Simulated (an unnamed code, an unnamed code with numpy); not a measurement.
# BaS: band edges, effective masses and transport, part 2 of 2

Wanted: the gap, valleys, effective masses and constant-relaxation-time transport of BaS.

unnamed code; DFT PBE, scalar-relativistic, plane waves, PseudoDojo norm-conserving pseudopotentials.

So far, gap on the ground-state mesh (eV): step 2 (a first look on a coarse mesh) 2.21; step 3 (relaxing the structure) 2.23; step 5 (bands over the whole zone) 2.23. The relaxed cell has a = 6.426 Å (conventional setting).

### 6. Effective masses

Central differences along 13 directions give the curvature at each extremum. Two step lengths are used, which the caption names.

File input.yaml:

```yaml
crystal:
  lattice:
    - [0.0, 3.2130399784, 3.2130399784]
    - [3.2130399784, 0.0, 3.2130399784]
    - [3.2130399784, 3.2130399784, 0.0]
  atoms:
    - { symbol: Ba, position: [0.0, 0.0, 0.0] }
    - { symbol: S, position: [0.5, 0.5, 0.5] }
kpoints:
  mp_grid: { grid: [8, 8, 8] }
hamiltonian:
  xc: pbe
  pseudopotentials: { kind: nc, accuracy: standard }
scf:
  occupations: { method: gaussian, width: 0.01 }
  n_extra_bands: 8
output:
  eigenvalues: true
  eigenstates:
    kpoints:
      - [0.0, -0.5, -0.5]
      - [0.0, -0.49590903, -0.49590903]
      - [0.00409097, -0.5, -0.49590903]
      - [0.00409097, -0.49590903, -0.5]
      - [0.002892752, -0.497107248, -0.494214495]
      - [-0.002892752, -0.497107248, -0.5]
      - [0.002892752, -0.494214495, -0.497107248]
      - [-0.002892752, -0.5, -0.497107248]
      [... 151 more points cut here ...]
checkpoint:
  read: start.run
  write: ck
  compress: false
  write_wavefunctions: false
  write_every: 100000
```

Command:

```sh
> dft run input.yaml --threads 4 --pin off --max-ram 9216MiB --backend cpu --events-out ev --progress --plain --runs-dir out
```

Numbers of over 12 decimals in the logs are rounded to 6 here.

The program printed:

```text
[...]
Crystal: 2 atoms, lattice volume = 66.340 Å³
Basis set: ecut = 770 eV, 3215 PW (Γ)
Bands: 16, of which v1, the nominal top of the filled ones, is band 8 counted from 1 (7 counted from 0)
Symmetry: 48 space group operations
[...]
k-points: 29 of 512
[...]
SCF iter   3: F=-1065.561140 eV  HF=-1065.561140 eV  |F-HF|=1.99e-8  |Δ(HF+E_count)|=   3.52e-8  Δρ=4.55e-6  dr2=2.40e-8  ethr=4.82e-10  ⟨swp⟩=1.3  Hψ=1136  notcnv=0
SCF 1 converged in 3 iterations: F = -1065.561140 eV  dr2 = 2.40e-8
[...]
SCF converged after 3 iterations
Free energy (F): -1065.561140 eV
[...]
Internal energy: -1065.561140 eV  (E = F + TS)
E sigma→0 (E₀):  -1065.561140 eV
Fermi energy:    6.787151 eV
[...]
--- Band table (eV; the first three rows and the last of 29) ---
  k-point 0: bands = [... 4 lower, -4.5970, 5.6699, 5.6699, 5.6699, 9.2641, 9.6327, 9.6327, 9.6327, ... 4 higher]
  k-point 1: bands = [... 4 lower, -4.3066, 5.2888, 5.4846, 5.4846, 9.5896, 9.8488, 9.8488, 9.8634, ... 4 higher]
  k-point 2: bands = [... 4 lower, -3.8698, 4.5939, 5.1104, 5.1104, 9.7816, 10.4568, 10.4568, 11.0250, ... 4 higher]
  k-point 28: bands = [... 4 lower, -4.0045, 4.6379, 5.2324, 5.2324, 9.9530, 9.9530, 11.9455, 12.5114, ... 4 higher]
```

Wall time 17 s (4 threads of Intel Xeon at 2.50GHz (Skylake/Cascade Lake), shared host); peak memory 0.51 GiB.

This step gave:

```yaml
gap: 2.235 eV
least_direct_gap_at_the_extrema: 2.351 eV
```

Principal masses from central differences at 0.008 and 0.03 1/Å; none where several bands meet, where no mass tensor could be fitted or where the gap at the point is too small for a parabola. Band extrema:

```csv
band,point,k1,k2,k3,valleys in the zone,degeneracy,E - E_VBM (eV),direct gap there (eV),m1 (m_e),m2 (m_e),m3 (m_e),DOS mass of one valley (m_e),conductivity mass (m_e),non-parabolicity (1/eV)
conduction,X,0,-0.5,-0.5,3,1,2.235,2.351,0.339,0.339,1.3,0.531,0.45,-
valence,Γ,0,0,0,1,3,0,3.594,-,-,-,-,-,-
valence,X,0,-0.5,-0.5,3,2,-0.1168,2.351,-,-,-,-,-,-
```

Cartesian directions of the cell. Directional masses, by row:

```
      band  point  branch from the edge  offset from the edge (eV)  m along 100 (m_e)  m along 010 (m_e)  m along 001 (m_e)  m along 110 (m_e)  m along 101 (m_e)  m along 011 (m_e)  m along 111 (m_e)
conduction      X                     1                          0                1.3              0.339              0.339              0.538              0.538              0.339               0.45
   valence      Γ                     1                          0               2.72               2.72               2.72               2.71               2.71               2.71              0.823
   valence      Γ                     2                          0               2.72               2.72               2.72              0.609              0.609              0.609              0.823
   valence      Γ                     3                          0               0.23               0.23               0.23              0.325              0.325              0.325              0.377
   valence      X                     1                          0               8.19               1.11               1.11               1.96               1.96              0.782               1.12
   valence      X                     2                          0               8.19              0.343              0.343               0.66               0.66              0.394              0.577
```

The band alignment (eV, zero at the valence-band maximum):

|  | energy (eV) |
| --- | --- |
| conduction X | 2.23 |
| valence Γ | 0.00 |
| valence Γ | 0.00 |
| valence Γ | 0.00 |
| valence X | -0.12 |
| valence X | -0.12 |

The refined gap is 2.235 eV, within a few meV of the value on the ground-state mesh. The valence top is threefold here, which spin–orbit coupling would split.

### 7. Transport from the interpolated bands

Boltzmann transport with one relaxation time: doping only moves the chemical potential, and τ drops out of the Seebeck and Hall coefficients.

This step: DFT PBE, scalar-relativistic, plane waves, PseudoDojo norm-conserving pseudopotentials (unnamed code with numpy post-processing).

Numbers from this step:

| Quantity | Value |
| --- | --- |
| hole density-of-states mass at 300 K | 2.65 m_e, all valleys |
| electron density-of-states mass at 300 K | 1.12 m_e, all valleys; rough where light |
| gap used | 2.235 eV |

Rigid bands, constant relaxation time; rows that the mesh does not resolve are left out; x, y and z agree. Transport, by row, the first 40 of 48 rows:

```csv
T (K),"doping (cm^-3, + holes)",mu - E_VBM (eV),S x (uV/K),sigma/tau x (1/(Ω m s)),kappa_e/tau x (W/(m K s)),S² sigma/tau x (W/(m K² s)),"R_H, B along z (cm³/C)",Lorenz number (1e-8 V²/K²),conductivity mass (m_e),minority/majority carriers,mean S with tau ~ 1/DOS (uV/K)
300,-1.00e21,2.548,-34.6,5.58e19,4.02e14,6.69e10,-0.00561,2.4,0.505,1.70e-44,-20.2
300,-3.00e20,2.375,-71.5,1.79e19,1.20e14,9.16e10,-0.0187,2.23,0.472,4.50e-41,-48.3
300,-1.00e20,2.295,-133.3,6.09e18,3.73e13,1.08e11,-0.0557,2.04,0.463,3.00e-39,-99.3
300,-3.00e19,2.244,-221.5,1.84e18,1.06e13,9.02e10,-0.186,1.92,0.46,7.30e-38,-178.7
300,-1.00e19,2.209,-311.2,6.14e17,3.45e12,5.94e10,-0.558,1.87,0.459,8.30e-37,-265
300,-3.00e18,2.176,-413.1,1.84e17,1.02e12,3.14e10,-1.86,1.85,0.459,1.00e-35,-365.6
300,-1.00e18,2.147,-507.3,6.14e16,3.41e11,1.58e10,-5.58,1.85,0.459,9.20e-35,-459.4
300,-1.00e17,2.087,-705.4,6.14e15,3.40e10,3.06e9,-55.8,1.85,0.459,9.30e-33,-657.4
300,1.00e17,0.1806,860.4,3.08e15,2.20e10,2.28e9,50.6,2.38,0.915,9.30e-33,763.4
300,1.00e18,0.1211,662.1,3.08e16,2.20e11,1.35e10,5.06,2.38,0.915,9.30e-35,565.2
300,3.00e18,0.0925,567.7,9.24e16,6.59e11,2.98e10,1.68,2.38,0.915,1.00e-35,471
300,1.00e19,0.061,464.7,3.08e17,2.20e12,6.65e10,0.504,2.38,0.915,9.10e-37,368.8
300,3.00e19,0.0314,372.3,9.22e17,6.59e12,1.28e11,0.166,2.38,0.917,9.70e-38,278.3
300,1.00e20,-0.0035,275.7,3.06e18,2.20e13,2.32e11,0.0484,2.4,0.921,7.50e-39,186.7
300,3.00e20,-0.0416,197.5,9.07e18,6.64e13,3.54e11,0.0151,2.44,0.932,5.70e-40,113.8
300,1.00e21,-0.097,135.2,2.90e19,2.12e14,5.31e11,0.00413,2.44,0.97,2.00e-41,46.5
600,-1.00e21,2.541,-67.6,5.57e19,7.65e14,2.55e11,-0.00562,2.29,0.506,2.20e-22,-42.2
600,-3.00e20,2.36,-129.2,1.76e19,2.18e14,2.94e11,-0.0187,2.06,0.48,2.50e-20,-93.6
600,-1.00e20,2.264,-208.3,5.97e18,6.87e13,2.59e11,-0.056,1.92,0.472,4.80e-19,-166.7
600,-3.00e19,2.187,-306,1.80e18,2.01e13,1.69e11,-0.186,1.86,0.469,7.00e-18,-261
600,-1.00e19,2.126,-398.9,6.02e17,6.63e12,9.57e10,-0.559,1.84,0.468,6.80e-17,-352.6
600,-3.00e18,2.062,-502,1.81e17,1.98e12,4.55e10,-1.86,1.83,0.468,7.80e-16,-455.3
600,-1.00e18,2.005,-596.5,6.02e16,6.60e11,2.14e10,-5.59,1.83,0.468,7.10e-15,-549.6
600,-1.00e17,1.886,-794.8,6.02e15,6.60e10,3.80e9,-55.9,1.83,0.468,7.10e-13,-747.9
600,1.00e17,0.4398,992.5,2.77e15,3.29e10,2.73e9,43.4,1.98,1.02,7.10e-13,888.1
600,1.00e18,0.3207,794.1,2.77e16,3.29e11,1.75e10,4.34,1.98,1.02,7.10e-15,689.7
600,3.00e18,0.2639,699.5,8.31e16,9.88e11,4.07e10,1.45,1.98,1.02,7.90e-16,595.1
600,1.00e19,0.2015,595.9,2.77e17,3.29e12,9.84e10,0.434,1.98,1.02,7.10e-17,491.7
600,3.00e19,0.1442,501.8,8.30e17,9.84e12,2.09e11,0.144,1.98,1.02,7.80e-18,397.9
600,1.00e20,0.0804,399.8,2.76e18,3.25e13,4.41e11,0.043,1.97,1.02,6.80e-19,297.3
600,3.00e20,0.0194,309.6,8.20e18,9.53e13,7.86e11,0.0141,1.94,1.03,7.00e-20,210.5
600,1.00e21,-0.0556,217.9,2.66e19,2.96e14,1.26e12,0.00409,1.86,1.06,4.90e-21,129.4
900,-1.00e21,2.529,-97.4,5.54e19,1.08e15,5.26e11,-0.00562,2.17,0.508,8.30e-15,-64.6
900,-3.00e20,2.333,-172.8,1.73e19,3.09e14,5.16e11,-0.0187,1.99,0.489,3.50e-13,-131.2
900,-1.00e20,2.216,-257.8,5.85e18,9.97e13,3.89e11,-0.0561,1.89,0.482,4.70e-12,-212.5
900,-3.00e19,2.111,-358,1.76e18,2.95e13,2.26e11,-0.187,1.86,0.479,6.10e-11,-310.9
900,-1.00e19,2.022,-451.7,5.89e17,9.78e12,1.20e11,-0.56,1.85,0.479,5.70e-10,-404
900,-3.00e18,1.928,-555.1,1.77e17,2.93e12,5.44e10,-1.87,1.84,0.478,6.50e-9,-507.2
900,-1.00e18,1.842,-649.6,5.89e16,9.76e11,2.49e10,-5.6,1.84,0.478,5.80e-8,-601.7
900,-1.00e17,1.663,-848,5.89e15,9.77e10,4.24e9,-56,1.84,0.478,5.90e-6,-800
```

Mean of the diagonal. Seebeck coefficient against p-type doping:

| p-type doping (cm^-3) | 300 K (μV/K) | 600 K (μV/K) | 900 K (μV/K) |
| --- | --- | --- | --- |
| 1.0e17 | 860 | 992 | 1050 |
| 1.0e18 | 662 | 794 | 852 |
| 3.0e18 | 568 | 700 | 757 |
| 1.0e19 | 465 | 596 | 653 |
| 3.0e19 | 372 | 502 | 559 |
| 1.0e20 | 276 | 400 | 455 |
| 3.0e20 | 198 | 310 | 362 |
| 1.0e21 | 135 | 218 | 262 |

Table of density of states by energy, zero at the valence-band maximum; read off at these points:

energy (eV), density of states (states/eV/cell) and a bar:
```
    -1.50       1.67 #####
    -1.40       2.56 ########
    -1.30       2.76 #########
    -1.22       3.20 ##########
    -1.20       3.09 ##########
    -1.10       2.20 #######
    -1.00       1.72 ######
    -0.90       6.19 ####################
    -0.80       5.52 ##################
    -0.70       5.38 #################
    -0.60       5.58 ##################
    -0.50       7.92 ##########################
    -0.48       9.32 ##############################
    -0.40       5.14 #################
    -0.30       4.00 #############
    -0.20       3.57 ###########
    -0.10       0.90 ###
     0.00       0.04 
     0.10       0.00 
     0.20       0.00 
     0.30       0.00 
     0.40       0.00 
     0.50       0.00 
     0.60       0.00 
     0.70       0.00 
     0.80       0.00 
     0.90       0.00 
     1.00       0.00 
     1.10       0.00 
     1.20       0.00 
     1.30       0.00 
     1.40       0.00 
     1.50       0.00 
     1.60       0.00 
     1.70       0.00 
     1.80       0.00 
     1.90       0.00 
     2.00       0.00 
     2.10       0.00 
     2.20       0.00 
     2.30       0.14 
     2.40       0.23 #
     2.50       0.32 #
     2.60       0.40 #
     2.70       0.38 #
     2.80       0.50 ##
     2.90       0.56 ##
     3.00       0.58 ##
     3.10       0.68 ##
     3.20       0.73 ##
     3.30       0.72 ##
     3.40       0.87 ###
     3.50       0.90 ###
     3.60       1.04 ###
     3.70       1.02 ###
```

Settings: bands on 14×14×14 points, 692 star functions (5 a point), sums on 90×90×90; no shift of the gap.

The thermal density-of-states mass of electrons, 1.1 mₑ, agrees with 1.1 mₑ from the curvature and the valley count.

### 8. Results

- gap: 2.235 eV, indirect
- valence-band maximum: Γ
- conduction-band minimum: X
- electron masses (mₑ): 0.339, 0.339, 1.3
- electron valleys: 3
- hole masses along [100], from the top branch down (mₑ): 2.72, 2.72, 0.23
- hole masses along [111], from the top branch down (mₑ): 0.823, 0.823, 0.377
- Seebeck coefficient at 300 K, n-type 1e19 cm⁻³ (x, y, z): -311, -311, -311 µV/K
- Seebeck coefficient at 300 K, p-type 1e19 cm⁻³ (x, y, z): 465, 465, 465 µV/K

BaS has an indirect gap of 2.23 eV at this level, from Γ to X, with conductivity masses of 0.45 mₑ (from the curvature) for electrons and 0.92 mₑ (thermal average) for holes. The conduction valley is strongly anisotropic: its heaviest mass is 3.8 times its lightest. The valence top is 3-fold degenerate, so holes have several branches whose masses depend on direction. Spin–orbit coupling, left out here, would split a branch off, which lowers the hole density of states and the p-type Seebeck coefficient. At 1e20 cm⁻³ and 300 K the power factor over τ is larger for holes, by a factor of 2.1; equal relaxation times are assumed, which favours heavy bands. Between 1e17 and 1e18 cm⁻³ the Seebeck coefficient of holes falls by 198 µV/K, the (k/e) ln 10 = 198 µV/K a decade of a non-degenerate gas. At 300 K and 1e18 cm⁻³ the holes give a Lorenz number of 2.38e-8 V²/K², against 1.86e-8 for one parabolic band: non-parabolic or further bands raise it, and so does an edge that the interpolation resolves poorly, so the value is rough. Semilocal functionals usually give gaps that are too small, and light masses that are too light along with them. Spin–orbit coupling is left out, which can shift and split bands of the heavier elements.

[Launcher and loader lines and one remark on files are left out of these logs.]

[Logs are printed without paths, hosts, clocks, repeated set-up lines and the standing remarks that a program may print on its own settings, such as how far it seeks lower states.]

[Hosts, paths, dates, database ids (printed as entryN), source tags and the programs' standing remarks are cut or masked in the printed files.]
